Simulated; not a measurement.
## What goes wrong in a band-gap calculation: BaTiO3 (P4mm)

A sound PBE run on BaTiO3 (P4mm) is set beside faulty ones.

Program: an electronic-structure code. Level of theory: DFT, PBE, plane waves, PAW. Results are calculated unless marked as measured.

## Step 1: The structure

It takes space group P4mm (No. 99, tetragonal). Conventional cell: a = 3.990 Å, b = 3.990 Å, c = 4.023 Å, α = 90.00°, β = 90.00°, γ = 90.00°. Nearest to Ba lie 12 O at 2.80 to 2.87 Å. Nearest to Ti lie 6 O at 1.84 to 2.18 Å. Nearest to O lie 2 Ti at 1.84 to 2.18 Å and 4 Ba at 2.82 Å. Nearest to O lie 2 Ti at 2.00 Å and 4 Ba at 2.80 to 2.87 Å. Farther neighbours and most contacts between anions are not listed.

The cell and positions come from the Crystallography Open Database and are kept as given unless a step says otherwise. Spin-orbit coupling is left out unless a step names it. The default PAW set here is soft_2. Its files were made with PBE.

## Step 2: The sound run: PBE bands

Levels along a band path, at the cheap level, show where the edges lie and whether the meshes to come will hold them.

input.yaml

```yaml
crystal:
  lattice:
    - [3.99048, 0.0, 0.0]
    - [0.0, 3.99048, 0.0]
    - [0.0, 0.0, 4.02303]
  atoms:
    - { symbol: Ba, position: [0.0, 0.0, 0.0] }
    - { symbol: Ti, position: [0.5, 0.5, 0.522] }
    - { symbol: O, position: [0.5, 0.5, 0.979] }
    - { symbol: O, position: [0.5, 0.0, 0.488] }
    - { symbol: O, position: [0.0, 0.5, 0.488] }
kpoints:
  mp_grid: { grid: [6, 6, 6] }
  band_path:
    path:
      - [[0.0, 0.0, 0.0], [0.0, 0.5, 0.0], [0.5, 0.5, 0.0], [0.0, 0.0, 0.0], [0.0, 0.0, 0.5], [0.0, 0.5, 0.5], [0.5, 0.5, 0.5], [0.0, 0.0, 0.5]]
      - [[0.0, 0.5, 0.0], [0.0, 0.5, 0.5]]
      - [[0.5, 0.5, 0.0], [0.5, 0.5, 0.5]]
    npoints: 10
hamiltonian:
  xc: pbe
scf:
  occupations: { method: fermi_dirac, width: 0.02 }
  n_extra_bands: 5
output:
  eigenvalues: true
  forces: true
  stress: true
  write_density: true
  write_potential: true
  elf: true
  volumetric_format: npy
```

Launch:

```bash
dft run input.yaml --threads 3 --pin off --max-ram 92160MiB --backend cuda --events-out ev --progress --plain --runs-dir out --devices 1 --max-vram 13GiB
```

Numbers of over 12 decimals in the logs are rounded to 6 here.

What it wrote:

```text
scf.n_extra_bands = 5 over 20 filled bands (N_el = 40.0): the run solves 25 bands
GPUs: using 1 of 1 available (devices: 1).
Engine: dft, x86_64-unknown-linux-gnu
Pseudopotentials: kind: paw
Pseudopotential: Ba, paw, valence charge 10, recommended cutoff 420 eV (normal), Ba.paw
Pseudopotential: Ti, paw, valence charge 12, recommended cutoff 420 eV (normal), Ti.paw
Pseudopotential: O, paw, valence charge 6, recommended cutoff 420 eV (normal), O.paw
Functional definition: PBE
  parameter kappa = 0.804
  parameter beta = 0.066725
  exchange = pbe_x(kappa = kappa, mu = beta*pi^2/3)
  correlation = pbe_c(beta = beta)
device memory: the entry about to start is reckoned to put 1.7 GiB on a device that reports 58.4 GiB free (of which the cap on the GPU budget leaves the run 13.0 GiB)
GPU FFT provider: cuFFT
GPU libraries: cuBLAS 13.8.2, cuFFT 12.4.0, cuSOLVER 12.3.4
Crystal: 5 atoms, lattice volume = 64.062 Å³
Basis set: ecut = 420 eV, 1245 PW (Γ), exchange–correlation on 54×54×54 points (8 copies of the dense FFT grid, shifted against one another)
Bands: 25, of which v1, the nominal top of the filled ones, is band 20 counted from 1 (19 counted from 0)
Symmetry: 8 space group operations
Space group: P4mm (ITA 99), of the structure as read, at distance tolerance 4.0e-5 Å
k-points: 40 of 216 (time reversal used)
Non-local potential: Ba, projectors of the file, l = 0: 3, l = 1: 2, l = 2: 2, l = 3: 2
Non-local potential: Ti, projectors of the file, l = 0: 3, l = 1: 2, l = 2: 3, l = 3: 1
Non-local potential: O, projectors of the file, l = 0: 2, l = 1: 2, l = 2: 1
PAW form: soft (Blöchl's): semilocal exchange-correlation on the pseudo side does not see the compensation charge
PAW one-centre angular grid: Ba, 194 points (default); XC on 64 Gauss nodes
PAW one-centre angular grid: Ti, 590 points (default); XC on 64 Gauss nodes
PAW one-centre angular grid: O, 110 points (default); XC on 64 Gauss nodes
Initial density: superposition of atomic densities (neutral atoms: chi_scale 0, normalization atom), corrected by the library's trained network
Initial wavefunctions: pseudopotential atomic-orbital guess
GPU buffer pool allocated for 19683 grid points (all kernels)
GPU transforms: local potential and band sums: pruned to the plane-wave sphere, on 27×27×27
Functional: x = pbe(κ = 0.804, μ = 0.219515), c = pbe(β = 0.066725)
SCF iter   1: F=—  HF=-10159.578649 eV  |F-HF|=—  |Δ(HF+E_count)|=         —  Δρ=1.54e-3  dr2=8.80e-4  ethr=1.77e-3  ⟨swp⟩=6.4  Hψ=5048  notcnv=0
preconditioner: auto → Resta (q_TF=auto, 2.522 Å⁻¹)  ε∞=5.8  [insulator: Δε(μ)=1.844 eV  Ē_g=12.015 eV  σ=0.020 eV  W_gap=1.00  n_scr=18 (ndim 8)  ℏωp=26.2 eV  f_vac=0.000  D(μ)=0.00/eV (n_scr^D=0)  ε∞_Penn≈5.8]
SCF iter   2: F=—  HF=-10159.578930 eV  |F-HF|=—  |Δ(HF+E_count)|=   2.81e-4  Δρ=7.62e-4  dr2=2.32e-4  ethr=2.20e-6  ⟨swp⟩=2.0  Hψ=2125  notcnv=0  defer=9
SCF iter   3: F=—  HF=-10159.579157 eV  |F-HF|=—  |Δ(HF+E_count)|=   2.27e-4  Δρ=1.13e-4  dr2=1.29e-5  ethr=5.80e-7  ⟨swp⟩=2.8  Hψ=1639  notcnv=0  defer=9
SCF iter   4: F=—  HF=-10159.578600 eV  |F-HF|=—  |Δ(HF+E_count)|=   5.57e-4  Δρ=4.55e-5  dr2=1.52e-6  ethr=3.22e-8  ⟨swp⟩=2.1  Hψ=1698  notcnv=0  defer=9
iter 5 did not close the SCF: its close was put off for the readings that it lacked (scf_convergence_deferred on its scf_iter line)
SCF iter   5: F=-10159.578600 eV  HF=-10159.578600 eV  |F-HF|=3.88e-8  |Δ(HF+E_count)|=   5.02e-8  Δρ=1.53e-5  dr2=9.69e-8  ethr=3.80e-9  ⟨swp⟩=2.4  Hψ=1701  notcnv=0  defer=9
SCF iter   6: F=-10159.578600 eV  HF=-10159.578600 eV  |F-HF|=1.29e-10  |Δ(HF+E_count)|=   1.30e-8  Δρ=4.27e-6  dr2=7.67e-9  ethr=2.42e-10  ⟨swp⟩=10.2  Hψ=7403  notcnv=0
SCF 1 converged in 6 iterations: F = -10159.578600 eV  dr2 = 7.67e-9
[...]
device memory: the entry about to start is reckoned to put 2.1 GiB on a device that reports 57.7 GiB free (of which the cap on the GPU budget leaves the run 13.0 GiB)
NSCF: frozen V_eff on 93 k-points, pencils in batches of 32, up to order 112
SCF converged after 6 iterations
Free energy (F): -10159.578600 eV
Harris-Foulkes:  -10159.578600 eV  (|F-HF|=1.29e-10)
Internal energy: -10159.578600 eV  (E = F + TS)
E sigma→0 (E₀):  -10159.578600 eV
Fermi energy:    11.336806 eV
--- Per-component energies (eV) ---
  E_band       = -138.952005
  E_kinetic    = 971.278221
  E_local      = -2105.596284  (includes V_loc(G=0)·N_el)
  E_nonlocal   = 203.744565
  E_hartree    = 823.734011
  E_xc         = -491.772009
  E_vxc        = -546.546371  (∫ρ·V_xc dr)
  E_paw        = -6744.797989  (= ΣΔE_a)
  E_vpaw       = -309.310149  (= ΣTr[D̂ρ^β])
  E_aug_tail   = 0.007466  (compensation charges beyond the density's cutoff)
  E_ewald      = -2816.176581
  E_smearing   = -0.000000  (= −TS)
  E_closure    = -0.000000  (closes the sum)
  Σ components = -10159.578600   (vs F -10159.578600, Δ=0.00e0)
--- Forces (eV/Å), atoms counted from 1 ---
  atom   1  Ba     0.00000000    -0.00000000     0.14856977
  atom   2  Ti    -0.00000000    -0.00000000    -0.18995691
  atom   3  O     -0.00000000    -0.00000000     0.01296160
  atom   4  O      0.00000000     0.00000000     0.01420213
  atom   5  O     -0.00000000     0.00000000     0.01420213
  max |Σ_I F_I| component: 2.13e-5 eV/Å
--- Stress (GPa, compression-positive) ---
        3.223470       0.000000       0.000000
        0.000000       3.223470       0.000000
        0.000000       0.000000       5.505342
  P = ⅓ Tr σ = 3.9841 GPa (39.841 kbar)
--- Band table (eV; the first three rows and the last of 40) ---
  k-point 0: bands = [... 16 lower, 9.2044, 9.9809, 10.0554, 10.0554, 12.2620, 12.6279, 12.6279, 14.5091, ... 1 higher]
  k-point 1: bands = [... 16 lower, 8.9935, 9.4921, 9.9674, 9.9674, 12.2933, 13.0233, 13.0233, 14.5071, ... 1 higher]
  k-point 2: bands = [... 16 lower, 8.6260, 8.7787, 9.7986, 9.7986, 12.3579, 13.7377, 13.7377, 14.5067, ... 1 higher]
  k-point 39: bands = [... 16 lower, 8.0171, 10.2246, 10.2246, 10.4006, 14.6437, 14.6550, 14.6550, 16.9137, ... 1 higher]
```

Wall time 9.7 s (1 × NVIDIA H100 80GB HBM3 (shared by 6 runs) with 3 threads of AMD EPYC 7R13 (Zen 3), shared host); peak memory 0.96 GiB.

The column dr2 measures how far the density is from self-consistency, as an energy; F and HF (Harris–Foulkes) agree once it is small.

This step gave:

```yaml
pressure: 3.984 GPa
filled_bands: 20
gap: 1.861 eV
valence_top_at: A
conduction_bottom_at: Γ
least_direct_gap: 2.207 eV
```

The gap is indirect, with the least direct gap 0.35 eV higher.

## Step 3: Faulty input 1

input.yaml, the sections that differ from step 2:

```yaml
kpoints:
  mp_grid: { grid: [6, 6, 6] }
  band_path:
    path:
      - [0.0, 0.0, 0.0]
      - [0.0, 0.5, 0.0]
      - [0.5, 0.5, 0.0]
      - [0.0, 0.0, 0.5]
      - [0.0, 0.5, 0.5]
      - [0.5, 0.5, 0.5]
    npoints: 1
scf:
  occupations: { method: fixed }
  n_extra_bands: 5
  max_iter: 3
output:
  eigenvalues: true
  forces: true
  stress: true
# crystal, hamiltonian: as in step 2
```

What it wrote:

```text
scf.n_extra_bands = 5 over 20 filled bands (N_el = 40.0): the run solves 25 bands
GPUs: using 1 of 1 available (devices: 1).
Engine: dft, x86_64-unknown-linux-gnu
Pseudopotentials: kind: paw
Pseudopotential: Ba, paw, valence charge 10, recommended cutoff 420 eV (normal), Ba.paw
Pseudopotential: Ti, paw, valence charge 12, recommended cutoff 420 eV (normal), Ti.paw
Pseudopotential: O, paw, valence charge 6, recommended cutoff 420 eV (normal), O.paw
Functional definition: PBE
  parameter kappa = 0.804
  parameter beta = 0.066725
  exchange = pbe_x(kappa = kappa, mu = beta*pi^2/3)
  correlation = pbe_c(beta = beta)
device memory: the entry about to start is reckoned to put 1.7 GiB on a device that reports 40.5 GiB free (of which the cap on the GPU budget leaves the run 13.0 GiB)
GPU FFT provider: cuFFT
GPU libraries: cuBLAS 13.8.2, cuFFT 12.4.0, cuSOLVER 12.3.4
Crystal: 5 atoms, lattice volume = 64.062 Å³
Basis set: ecut = 420 eV, 1245 PW (Γ), exchange–correlation on 54×54×54 points (8 copies of the dense FFT grid, shifted against one another)
Bands: 25, of which v1, the nominal top of the filled ones, is band 20 counted from 1 (19 counted from 0)
Symmetry: 8 space group operations
Space group: P4mm (ITA 99), of the structure as read, at distance tolerance 4.0e-5 Å
k-points: 40 of 216 (time reversal used)
Non-local potential: Ba, projectors of the file, l = 0: 3, l = 1: 2, l = 2: 2, l = 3: 2
Non-local potential: Ti, projectors of the file, l = 0: 3, l = 1: 2, l = 2: 3, l = 3: 1
Non-local potential: O, projectors of the file, l = 0: 2, l = 1: 2, l = 2: 1
PAW form: soft (Blöchl's): semilocal exchange-correlation on the pseudo side does not see the compensation charge
PAW one-centre angular grid: Ba, 194 points (default); XC on 64 Gauss nodes
PAW one-centre angular grid: Ti, 590 points (default); XC on 64 Gauss nodes
PAW one-centre angular grid: O, 110 points (default); XC on 64 Gauss nodes
Initial density: superposition of atomic densities (neutral atoms: chi_scale 0, normalization atom), corrected by the library's trained network
Initial wavefunctions: pseudopotential atomic-orbital guess
GPU buffer pool allocated for 19683 grid points (all kernels)
GPU transforms: local potential and band sums: pruned to the plane-wave sphere, on 27×27×27
Functional: x = pbe(κ = 0.804, μ = 0.219515), c = pbe(β = 0.066725)
SCF iter   1: F=—  HF=-10159.578659 eV  |F-HF|=—  |Δ(HF+E_count)|=         —  Δρ=1.49e-3  dr2=7.60e-4  ethr=1.77e-3  ⟨swp⟩=7.4  Hψ=12775  notcnv=0
preconditioner: auto → Resta (q_TF=auto, 2.522 Å⁻¹)  ε∞=5.8  [insulator: Δε(μ)=1.844 eV  Ē_g=12.015 eV  n_scr=18 (ndim 8)  ℏωp=26.2 eV  f_vac=0.000  ε∞_Penn≈5.8]
SCF iter   2: F=—  HF=-10159.579057 eV  |F-HF|=—  |Δ(HF+E_count)|=   3.97e-4  Δρ=8.36e-4  dr2=2.25e-4  ethr=1.90e-6  ⟨swp⟩=4.0  Hψ=5382  notcnv=0
SCF iter   3: F=—  HF=-10159.578537 eV  |F-HF|=—  |Δ(HF+E_count)|=   5.19e-4  Δρ=4.52e-4  dr2=6.40e-5  ethr=5.63e-7  ⟨swp⟩=3.4  Hψ=4989  notcnv=0
Error: did not converge after 3 iterations: dr2 = 6.40e-5 (threshold 1.00e-7), under the density mixer `msr1`, which `scf.mixing.algorithm: auto` chose by the deck's other keys (type `scf.mixing.algorithm: msr1` to keep it); at k-index 0, counted from 0 in this SCF's own list of k-points, the highest band that the last eigensolve's fill by count filled, 10.055657 eV, and the lowest that it left empty, 12.258091 eV, l [...]
```

Run time: 6.8 s. Hardware: 1 × NVIDIA H100 80GB HBM3 (shared by 6 runs) with 3 threads; peak memory 0.9 GiB.

Q: What is the fault?

The run stopped without converging, so none of its numbers is a property of the system.

The program's message: “Error: did not converge after 3 iterations: dr2 = 6.40e-5 (threshold 1.00e-7), under the density mixer `msr1`, which `scf.mixing.algorithm: auto` chose by the deck's other keys (type `scf.mixing.algor …”

The fault: too few SCF iterations. The loop ends before the density is self-consistent.

## Step 4: Faulty input 2

input.yaml, the sections that differ from step 3:

```yaml
kpoints:
  mp_grid: { grid: [1, 1, 1] }
scf:
  occupations: { method: fermi_dirac, width: 0.02 }
  n_extra_bands: 5
# crystal, hamiltonian, output: as in step 3
```

What it wrote:

```text
[...]
GPUs: using 1 of 1 available (devices: 1).
[...]
GPU FFT provider: cuFFT
GPU libraries: cuBLAS 13.8.2, cuFFT 12.4.0, cuSOLVER 12.3.4
Crystal: 5 atoms, lattice volume = 64.062 Å³
Basis set: ecut = 420 eV, 1245 PW (Γ), exchange–correlation on 54×54×54 points (8 copies of the dense FFT grid, shifted against one another)
Bands: 25, of which v1, the nominal top of the filled ones, is band 20 counted from 1 (19 counted from 0)
Symmetry: 8 space group operations
[...]
k-points: 1
[...]
GPU buffer pool allocated for 19683 grid points (all kernels)
[...]
SCF iter   1: F=—  HF=-10145.877342 eV  |F-HF|=—  |Δ(HF+E_count)|=         —  Δρ=9.77e-2  dr2=6.65e0  ethr=1.77e-3  ⟨swp⟩=6.0  Hψ=127  notcnv=0
[...]
SCF iter   9: F=-10144.615026 eV  HF=-10144.615026 eV  |F-HF|=4.97e-8  |Δ(HF+E_count)|=   7.24e-8  Δρ=1.03e-5  dr2=6.73e-8  ethr=2.50e-10  ⟨swp⟩=6.0  Hψ=116  notcnv=0
SCF 1 converged in 9 iterations: F = -10144.615026 eV  dr2 = 6.73e-8
[...]
SCF converged after 9 iterations
Free energy (F): -10144.615026 eV
[...]
Internal energy: -10144.615022 eV  (E = F + TS)
E sigma→0 (E₀):  -10144.615024 eV
Entropy (-TS):   -0.000003 eV (-0.001 meV/atom)
Fermi energy:    11.277387 eV
[...]
--- Forces (eV/Å), atoms counted from 1 ---
  atom   1  Ba     0.00000000     0.00000000     1.64031120
  atom   2  Ti     0.00000000     0.00000000    21.14667907
  atom   3  O     -0.00000000    -0.00000000   -10.56836433
  atom   4  O     -0.00000000     0.00000000    -6.11044036
  atom   5  O     -0.00000000    -0.00000000    -6.11044036
  max |Σ_I F_I| component: 2.25e-3 eV/Å
--- Stress (GPa, compression-positive) ---
       44.781175       0.000000       0.000000
        0.000000      44.781175       0.000000
        0.000000       0.000000      49.126749
  P = ⅓ Tr σ = 46.2297 GPa (462.297 kbar)
--- Band table (eV) ---
  k-point 0: bands = [... 16 lower, 10.2806, 10.9303, 11.0095, 11.0095, 11.5312, 12.2801, 12.2801, 13.7047, ... 1 higher]
```

It took 8.7 s on 1 × NVIDIA H100 80GB HBM3 (shared by 6 runs) with 3 threads; peak memory 0.86 GiB; 2.9 s of CPU time.

It printed:

* Fermi energy: 11.28 eV
* pressure: 46.23 GPa
* gap: 0.5217 eV
* least direct gap: 0.5217 eV

**Question.** What is wrong here?

The run ended normally, though the input holds a fault or crude settings.

The fault: gap read at the zone centre alone. One k point gives a poor density, and only the levels at Γ. The gap by band count reads 0.52 eV against 1.86 eV.

(Continued in part 2 of 2.)

[Paths, hosts, dates, memory and timing lines, banners, echoed tables and standing remarks are left out of the program output.]

[Logs are printed without paths, hosts, clocks, repeated set-up lines and the standing remarks that a program may print on its own settings, such as how far it seeks lower states.]

[Runs of the session that timed out or met a known fault of the program may be left out.]

[Cells called generated may have been cut or substituted from an entry of the Crystallography Open Database or the Materials Project.]

[Hosts, paths, dates, database ids (printed as entryN), source tags and the programs' standing remarks are cut or masked in the printed files.]
